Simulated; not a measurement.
# CsSnBr3 (Pm-3m): the dielectric response by several routes

How strongly does CsSnBr3 (Pm-3m) screen? Routes: perturbation theory, a sum over states and the RPA step of G0W0.

Main program and level: unnamed code; linear response on PBE, plane waves, PAW.

## Step 1: Set-up

Symmetry: Pm-3m, No. 221, cubic system. The conventional cell has a = 5.796 Å, b = 5.796 Å, c = 5.796 Å, α = 90.00°, β = 90.00°, γ = 90.00°. Nearest to Cs lie 12 Br at 4.10 Å. Sn has 6 Br at 2.90 Å nearest. Nearest to Br lie 2 Sn at 2.90 Å and 4 Cs at 4.10 Å. Farther neighbours and most contacts between anions are not listed.

Geometry: measured lattice cell, ions relaxed with PBE; the structure entry is the Materials Project's. The runs that relaxed it are not among those shown. Spin-orbit coupling is left out unless a step names it. The default PAW set here is soft_2. Its files were made with PBE.

## Step 2: Response to a homogeneous field

The response to a uniform field gives ε∞, a yardstick for the screening that GW builds on its mesh.

This step: dielectric response by perturbation theory, PBE, plane waves, PAW.

File input.yaml:

```yaml
crystal:
  lattice:
    - [5.7956, 0.0, 0.0]
    - [0.0, 5.7956, 0.0]
    - [0.0, 0.0, 5.7956]
  atoms:
    - { symbol: Cs, position: [0.0, 0.0, 0.0] }
    - { symbol: Sn, position: [0.5, 0.5, 0.5] }
    - { symbol: Br, position: [0.5, 0.0, 0.5] }
    - { symbol: Br, position: [0.5, 0.5, 0.0] }
    - { symbol: Br, position: [0.0, 0.5, 0.5] }
kpoints:
  mp_grid: { grid: [4, 4, 4] }
hamiltonian:
  xc: pbe
scf:
  occupations: { method: fixed }
dielectric: {}
```

Started as:

```
$ dft run input.yaml --threads 3 --pin off --max-ram 92160MiB --backend cuda --events-out ev --progress --plain --runs-dir out --devices 1 --max-vram 13GiB  # rebuilt from the run's record
```

Numbers of over 12 decimals in the logs are rounded to 6 here.

Log:

```text
GPUs: using 1 of 1 available (devices: 1).
Engine: dft, x86_64-unknown-linux-gnu
Pseudopotentials: kind: paw
Pseudopotential: Cs, paw, valence charge 9, recommended cutoff 420 eV (normal), Cs.paw
Pseudopotential: Sn, paw, valence charge 14, recommended cutoff 420 eV (normal), Sn.paw
Pseudopotential: Br, paw, valence charge 7, recommended cutoff 420 eV (normal), Br.paw
Functional definition: PBE
  parameter kappa = 0.804
  parameter beta = 0.066725
  exchange = pbe_x(kappa = kappa, mu = beta*pi^2/3)
  correlation = pbe_c(beta = beta)
device memory: the entry about to start is reckoned to put 1.5 GiB on a device that reports 41.2 GiB free (of which the cap on the GPU budget leaves the run 13.0 GiB)
GPU FFT provider: cuFFT
GPU libraries: cuBLAS 13.8.2, cuFFT 12.4.0, cuSOLVER 12.3.4
Crystal: 5 atoms, lattice volume = 194.668 Å³
Basis set: ecut = 420 eV, 3791 PW (Γ), exchange–correlation on 80×80×80 points (8 copies of the dense FFT grid, shifted against one another)
Bands: 27, of which v1, the nominal top of the filled ones, is band 22 counted from 1 (21 counted from 0)
Symmetry: 48 space group operations
k-points: 18 of 64 (irreducible under 8 space group operations, time reversal used)
Non-local potential: Cs, projectors of the file, l = 0: 3, l = 1: 2, l = 2: 2, l = 3: 2
Non-local potential: Sn, projectors of the file, l = 0: 2, l = 1: 2, l = 2: 2, l = 3: 2
Non-local potential: Br, projectors of the file, l = 0: 2, l = 1: 2, l = 2: 2
PAW form: soft (Blöchl's): semilocal exchange-correlation on the pseudo side does not see the compensation charge
PAW one-centre angular grid: Cs, 194 points (default); XC on 64 Gauss nodes
PAW one-centre angular grid: Sn, 590 points (default); XC on 64 Gauss nodes
PAW one-centre angular grid: Br, 110 points (default); XC on 64 Gauss nodes
Initial density: superposition of atomic densities (neutral atoms: chi_scale 0, normalization atom), corrected by the library's trained network
Initial wavefunctions: pseudopotential atomic-orbital guess
GPU buffer pool allocated for 64000 grid points (all kernels)
GPU transforms: local potential and band sums: pruned to the plane-wave sphere, on 40×40×40
Functional: x = pbe(κ = 0.804, μ = 0.219515), c = pbe(β = 0.066725)
SCF iter   1: F=—  HF=-20050.649891 eV  |F-HF|=—  |Δ(HF+E_count)|=         —  Δρ=1.40e-3  dr2=8.54e-3  ethr=1.77e-3  ⟨swp⟩=5.1  Hψ=2125  notcnv=0  defer=46
preconditioner: auto → Resta (q_TF=auto, 2.129 Å⁻¹)  ε∞=3.7  [insulator: Δε(μ)=0.397 eV  Ē_g=8.314 eV  n_scr=26 (ndim 8)  ℏωp=13.6 eV  f_vac=0.042  ε∞_Penn≈3.7]
SCF iter   2: F=—  HF=-20050.648038 eV  |F-HF|=—  |Δ(HF+E_count)|=   1.85e-3  Δρ=7.66e-4  dr2=2.79e-3  ethr=1.94e-5  ⟨swp⟩=2.7  Hψ=870  notcnv=0  defer=52
SCF iter   3: F=—  HF=-20050.647304 eV  |F-HF|=—  |Δ(HF+E_count)|=   7.34e-4  Δρ=2.13e-4  dr2=1.52e-4  ethr=6.34e-6  ⟨swp⟩=3.9  Hψ=935  notcnv=0  defer=52
SCF iter   4: F=—  HF=-20050.647242 eV  |F-HF|=—  |Δ(HF+E_count)|=   6.18e-5  Δρ=7.83e-5  dr2=3.18e-5  ethr=3.45e-7  ⟨swp⟩=2.0  Hψ=872  notcnv=0  defer=52
SCF iter   5: F=—  HF=-20050.647235 eV  |F-HF|=—  |Δ(HF+E_count)|=   7.17e-6  Δρ=2.49e-5  dr2=2.92e-6  ethr=7.22e-8  ⟨swp⟩=2.8  Hψ=830  notcnv=0  defer=42
SCF iter   6: F=—  HF=-20050.647238 eV  |F-HF|=—  |Δ(HF+E_count)|=   2.45e-6  Δρ=4.87e-6  dr2=6.98e-8  ethr=6.64e-9  ⟨swp⟩=2.1  Hψ=741  notcnv=0  defer=35
SCF iter   7: F=—  HF=-20050.647238 eV  |F-HF|=—  |Δ(HF+E_count)|=   1.00e-7  Δρ=6.99e-7  dr2=1.19e-9  ethr=1.59e-10  ⟨swp⟩=2.0  Hψ=783  notcnv=0  defer=36
SCF iter   8: F=-20050.647238 eV  HF=-20050.647238 eV  |F-HF|=1.93e-10  |Δ(HF+E_count)|=   4.54e-9  Δρ=1.34e-7  dr2=4.57e-11  ethr=1.00e-12  ⟨swp⟩=11.8  Hψ=2429  notcnv=0
SCF 1 converged in 8 iterations: F = -20050.647238 eV  dr2 = 4.57e-11
  greatest PAW one-centre occupation: 0.993 electrons in one spin orbital (limit 2), on the Sn atom at site 1 (counted from 0), in its partial waves of l = 2
the response reads at least the filled bands of the reference SCF and the lowest empty band at each k-point, and that SCF's band table does not vouch for those bands. The notice of the band table in this run's record says why
device memory: the entry about to start is reckoned to put 0.6 GiB on a device that reports 40.5 GiB free (of which the cap on the GPU budget leaves the run 13.0 GiB)
NSCF: frozen V_eff on 1 k-points
device memory: the entry about to start is reckoned to put 0.6 GiB on a device that reports 40.6 GiB free (of which the cap on the GPU budget leaves the run 13.0 GiB)
NSCF: frozen V_eff on 1 k-points
device memory: the entry about to start is reckoned to put 0.6 GiB on a device that reports 40.5 GiB free (of which the cap on the GPU budget leaves the run 13.0 GiB)
NSCF: frozen V_eff on 1 k-points
device memory: the entry about to start is reckoned to put 0.6 GiB on a device that reports 40.5 GiB free (of which the cap on the GPU budget leaves the run 13.0 GiB)
NSCF: frozen V_eff on 1 k-points
device memory: the entry about to start is reckoned to put 0.1 GiB on a device that reports 40.5 GiB free (of which the cap on the GPU budget leaves the run 13.0 GiB)
device memory: the entry about to start is reckoned to put 1.5 GiB on a device that reports 40.5 GiB free (of which the cap on the GPU budget leaves the run 13.0 GiB)
DFPT response loops at Γ: preconditioner auto → Resta (q_TF=auto, 2.129 Å⁻¹)  ε∞=12.6 (no band partly filled); β = 1.00, the filter's whole step (`scf.mixing.beta` (0.50) is not read by the response loops at its default; to damp them type it under 1.00, their step now; it binds the ground state too); Broyden in place of MSR1
── the response to a field inside a basis, on 8×8×8 k-points: an SCF that follows is theirs, and a resumed run solves both again ──
device memory: the entry about to start is reckoned to put 0.4 GiB on a device that reports 40.5 GiB free (of which the cap on the GPU budget leaves the run 13.0 GiB)
GPU FFT provider: cuFFT
GPU libraries: cuBLAS 13.8.2, cuFFT 12.4.0, cuSOLVER 12.3.4
Bands: 23, of which v1, the nominal top of the filled ones, is band 22 counted from 1 (21 counted from 0)
k-points: 20
Initial density: handed on by an earlier stage of this run
Initial wavefunctions: pseudopotential atomic-orbital guess (no wavefunctions were taken with the density)
GPU buffer pool allocated for 64000 grid points (all kernels)
GPU transforms: band sums: pruned to the plane-wave sphere, on 40×40×40
Eigensolver: Dense (20 Hₖ)
SCF iter   1: F=—  HF=-20050.698809 eV  |F-HF|=—  |Δ(HF+E_count)|=         —  Δρ=8.07e-4  dr2=1.35e-3  ethr=1.00e-1
preconditioner: auto → Resta (q_TF=auto, 2.129 Å⁻¹)  ε∞=4.9  [insulator: Δε(μ)=0.440 eV  Ē_g=6.845 eV  n_scr=26 (ndim 8)  ℏωp=13.6 eV  f_vac=0.042  ε∞_Penn≈4.9]
SCF iter   2: F=—  HF=-20050.698544 eV  |F-HF|=—  |Δ(HF+E_count)|=   2.65e-4  Δρ=4.01e-4  dr2=3.06e-4  ethr=3.07e-6
SCF iter   3: F=—  HF=-20050.698495 eV  |F-HF|=—  |Δ(HF+E_count)|=   5.00e-5  Δρ=6.10e-5  dr2=1.31e-5  ethr=6.96e-7
SCF iter   4: F=—  HF=-20050.698494 eV  |F-HF|=—  |Δ(HF+E_count)|=   4.67e-7  Δρ=1.18e-5  dr2=9.91e-7  ethr=2.97e-8
SCF iter   5: F=-20050.698494 eV  HF=-20050.698494 eV  |F-HF|=9.07e-9  |Δ(HF+E_count)|=   1.14e-7  Δρ=3.38e-6  dr2=5.45e-8  ethr=2.25e-9
SCF 1 converged in 5 iterations: F = -20050.698494 eV  dr2 = 5.45e-8
device memory: the entry about to start is reckoned to put 0.1 GiB (of the 0.2 GiB reckoned in all, the device holds 0.1 GiB already) on a device that reports 40.4 GiB free (of which the cap on the GPU budget leaves the run 12.9 GiB)
device memory: the entry about to start is reckoned to put 2.3 GiB on a device that reports 40.3 GiB free (of which the cap on the GPU budget leaves the run 12.8 GiB)
DFPT response loops at Γ: preconditioner auto → Resta (q_TF=auto, 2.129 Å⁻¹)  ε∞=11.6 (no band partly filled); β = 1.00, the filter's whole step (`scf.mixing.beta` (0.50) is not read by the response loops at its default; to damp them type it under 1.00, their step now; it binds the ground state too); Broyden in place of MSR1
SCF converged after 8 iterations
Free energy (F): -20050.647238 eV
Harris-Foulkes:  -20050.647238 eV  (|F-HF|=1.93e-10)
Internal energy: -20050.647238 eV  (E = F + TS)
E sigma→0 (E₀):  -20050.647238 eV
Fermi energy:    4.892987 eV
--- Per-component energies (eV) ---
  E_band       = -280.406773
  E_kinetic    = 727.542129
  E_local      = -2509.829679  (includes V_loc(G=0)·N_el)
  E_nonlocal   = 208.023128
  E_hartree    = 1115.587667
  E_xc         = -1351.904548
  E_vxc        = -534.488648  (∫ρ·V_xc dr)
  E_paw        = -15938.144284  (= ΣΔE_a)
  E_vpaw       = -402.829133  (= ΣTr[D̂ρ^β])
  E_aug_tail   = -0.000002  (compensation charges beyond the density's cutoff)
  E_ewald      = -2301.921647
  E_smearing   = -0.000000  (= −TS)
  E_closure    = -0.000000  (closes the sum)
  Σ components = -20050.647238   (vs F -20050.647238, Δ=0.00e0)
--- Band table (eV; the first three rows and the last of 18) ---
  k-point 0: bands = [... 18 lower, 1.7017, 1.8454, 1.8454, 1.8454, 6.9999, 7.9964, 7.9964, 8.6484, ... 1 higher]
  k-point 1: bands = [... 18 lower, 1.6287, 1.7742, 1.7742, 1.9713, 7.5973, 8.0718, 8.3984, 8.4651, ... 1 higher]
  k-point 2: bands = [... 18 lower, 1.5594, 1.7182, 1.7182, 2.8076, 6.2935, 8.4552, 9.0762, 9.0855, ... 1 higher]
  k-point 17: bands = [... 18 lower, 2.2209, 2.2209, 2.2209, 4.8930, 5.2702, 5.2702, 5.2702, 8.4824, ... 1 higher]
--- Dielectric response (ions clamped): 3 representative field directions + reference, inside a basis on a mesh of 512 k-points (Σ response iterations 18) ---
  ε∞ (high-frequency dielectric tensor):
        7.369042    -0.000000     0.000000
       -0.000000     7.369042     0.000000
        0.000000     0.000000     7.369042
  Born effective charges Z* (e; rows j = field, columns β = displacement):
    site 0:
         1.33408   -0.00000   -0.00000
         0.00000    1.33408    0.00000
         0.00000    0.00000    1.33408
    site 1:
         5.06474    0.00000   -0.00000
        -0.00000    5.06474    0.00000
         0.00000    0.00000    5.06474
    site 2:
        -0.59151    0.00000   -0.00000
        -0.00000   -5.21580    0.00000
         0.00000    0.00000   -0.59151
    site 3:
        -0.59151   -0.00000    0.00000
         0.00000   -0.59151    0.00000
         0.00000    0.00000   -5.21580
    site 4:
        -5.21580    0.00000   -0.00000
        -0.00000   -0.59151    0.00000
        -0.00000    0.00000   -0.59151
  Z* charge neutrality: 1.168e-3 e pre-enforcement
  solved inside a basis spanned on kpoints, on 8×8×8 k-points transformed towards the longest dipole: ε∞ is read to err by 3.5e-2, Z* by 5.0e-2 e (field_mesh: kpoints solves on kpoints); Z* is corrected for what the basis lacks
```

Wall time 23 s (1 × NVIDIA H100 80GB HBM3 (shared by 6 runs) with 3 threads of AMD EPYC 7R13 (Zen 3), shared host); peak memory 1.5 GiB; 44 s of CPU time.

In the SCF lines HF is the Harris–Foulkes energy and dr2 the Hartree energy of the density residual, in eV; the loop may stop once dr2 is under the threshold and the program's other checks hold. Hψ counts applications of the Hamiltonian.

Numbers from this step:

* stated error of ε∞: 0.035

One over ε∞ averages 0.14, under the quarter of exact exchange in PBE0, which by this rule of thumb may open the gap too far.

High-frequency dielectric tensor:

```
7.37 0.00 0.00
0.00 7.37 0.00
0.00 0.00 7.37
```

Born effective charge (e), principal values of the symmetric part by kind of site:

```tsv
atom	atoms with these values	low	middle	high	mean
Cs1	1	1.33	1.33	1.33	1.33
Sn2	1	5.06	5.06	5.06	5.06
Br3	3	-5.22	-0.59	-0.59	-2.13
```

In full for Br3:

```
-0.59  0.00  0.00
 0.00 -5.22  0.00
 0.00  0.00 -0.59
```

## Step 3: Independent-particle spectrum

The independent-particle spectrum shows where the oscillator strength lies, before excitons and local fields.

This step: independent-particle optics on PBE, plane waves, PAW.

Changes to input.yaml since step 2:

```diff
@@ -17,2 +17,4 @@
   occupations: { method: fixed }
-dielectric: {}
+  n_extra_bands: 133
+output:
+  optics: { e_range: [0, 25], de: 0.1, sigma: 0.2 }
```

Log:

```text
[...]
GPUs: using 1 of 1 available (devices: 1).
[...]
GPU FFT provider: cuFFT
GPU libraries: cuBLAS 13.8.2, cuFFT 12.4.0, cuSOLVER 12.3.4
Crystal: 5 atoms, lattice volume = 194.668 Å³
Basis set: ecut = 420 eV, 3791 PW (Γ)
Bands: 155, of which v1, the nominal top of the filled ones, is band 22 counted from 1 (21 counted from 0)
Symmetry: 48 space group operations
[...]
k-points: 10 of 64
[...]
GPU buffer pool allocated for 64000 grid points (all kernels)
[...]
SCF iter   1: F=—  HF=-20050.649885 eV  |F-HF|=—  |Δ(HF+E_count)|=         —  Δρ=1.64e-3  dr2=1.24e-2  ethr=1.77e-3  ⟨swp⟩=4.7  Hψ=5426  notcnv=0  defer=1297
[...]
SCF iter   9: F=-20050.647424 eV  HF=-20050.647424 eV  |F-HF|=7.28e-12  |Δ(HF+E_count)|=  7.64e-11  Δρ=1.57e-8  dr2=8.14e-13  ethr=1.00e-12  ⟨swp⟩=17.8  Hψ=18726  notcnv=0
SCF 1 converged in 9 iterations: F = -20050.647424 eV  dr2 = 8.14e-13
[...]
Optics k sum: 0 of 10 k-points
Optics k sum: 1 of 10 k-points
[...]
Optics k sum: 10 of 10 k-points
[...]
SCF converged after 9 iterations
Free energy (F): -20050.647424 eV
[...]
Internal energy: -20050.647424 eV  (E = F + TS)
E sigma→0 (E₀):  -20050.647424 eV
Fermi energy:    4.893026 eV
[...]
--- Band table (eV; the first three rows and the last of 10) ---
  k-point 0: bands = [... 18 lower, 1.7017, 1.8455, 1.8455, 1.8455, 7.0004, 7.9970, 7.9970, 8.6484, ... 129 higher]
  k-point 1: bands = [... 18 lower, 1.6287, 1.7742, 1.7742, 1.9714, 7.5978, 8.0719, 8.3991, 8.4658, ... 129 higher]
  k-point 2: bands = [... 18 lower, 1.5594, 1.7183, 1.7183, 2.8077, 6.2935, 8.4557, 9.0768, 9.0862, ... 129 higher]
  k-point 9: bands = [... 18 lower, 2.2209, 2.2209, 2.2209, 4.8930, 5.2702, 5.2702, 5.2702, 8.4824, ... 129 higher]
```

It took 73 s on 1 × NVIDIA H100 80GB HBM3 (shared by 6 runs) with 3 threads; peak memory 1.6 GiB; 3 min of CPU time.

This step gave:

```
ε∞ without local fields (xx, yy, zz)                                   : 7.961, 7.961, 7.961
electrons in the f-sum (xx, yy, zz)                                    : 42.51, 42.51, 42.51
bands in the explicit sum (the static value is completed to all bands) : 155
```

The sum gives ε∞ = 7.96 without local fields.

The ε₂, xx=yy=zz has structure finer than the step of the table below, so its rows give means over 0.5 eV, whole bins alone (the curve runs from 0 to 25 eV). Peaks (eV: height): 2.10: 5.75, 4.40: 3.68, 7.30: 4.39, 9.80: 3.31, 13.60: 2.93.

Independent particles, no local fields, Gaussian width 0.2 eV. ε₂, xx=yy=zz against photon energy; means over each step:

```tsv
photon energy (eV)	ε₂, xx=yy=zz
0.5	1.09
1.0	2.26
1.5	3.36
2.0	5.33
2.5	5.03
3.0	4.62
3.5	3.91
4.0	2.94
4.5	3.41
5.0	2.53
5.5	2.33
6.0	2.08
6.5	2.41
7.0	3.56
7.5	3.82
8.0	2.82
8.5	2.25
9.0	2.10
9.5	2.89
10.0	3.01
10.5	2.09
11.0	1.72
11.5	1.94
12.0	1.53
12.5	1.39
13.0	2.14
13.5	2.77
14.0	2.57
14.5	2.16
15.0	1.06
15.5	0.996
16.0	1.01
16.5	0.764
17.0	0.699
17.5	0.615
18.0	0.502
18.5	0.453
19.0	0.450
19.5	0.421
20.0	0.354
20.5	0.340
21.0	0.296
21.5	0.319
22.0	0.262
22.5	0.211
23.0	0.234
23.5	0.250
24.0	0.208
24.5	0.191
```

The loss function, xx=yy=zz has structure finer than the step of the table below, so its rows give means over 1 eV, whole bins alone (the curve runs from 0 to 25 eV). Peaks (eV: height): 12.1: 0.633, 18.5: 2.10.

Independent particles, no local fields, Gaussian width 0.2 eV. Table of loss function, xx=yy=zz by photon energy; means over each step:

```tsv
photon energy (eV)	loss function, xx=yy=zz
1	0.0332
2	0.0802
3	0.148
4	0.199
5	0.247
6	0.209
7	0.176
8	0.324
9	0.327
10	0.337
11	0.503
12	0.554
13	0.348
14	0.369
15	0.699
16	0.990
17	1.41
18	1.92
19	1.91
20	1.85
21	1.46
22	1.26
23	0.816
24	0.754
```

(Continued in part 2 of 2.)

[Paths, hosts, dates, memory and timing lines, banners, echoed tables and standing remarks are left out of the program output.]

[Logs are printed without paths, hosts, clocks, repeated set-up lines and the standing remarks that a program may print on its own settings, such as how far it seeks lower states.]

[Runs of the session that timed out or met a known fault of the program may be left out.]

[Cells called generated may have been cut or substituted from an entry of the Crystallography Open Database or the Materials Project.]

[Hosts, paths, dates, database ids (printed as entryN), source tags and the programs' standing remarks are cut or masked in the printed files.]
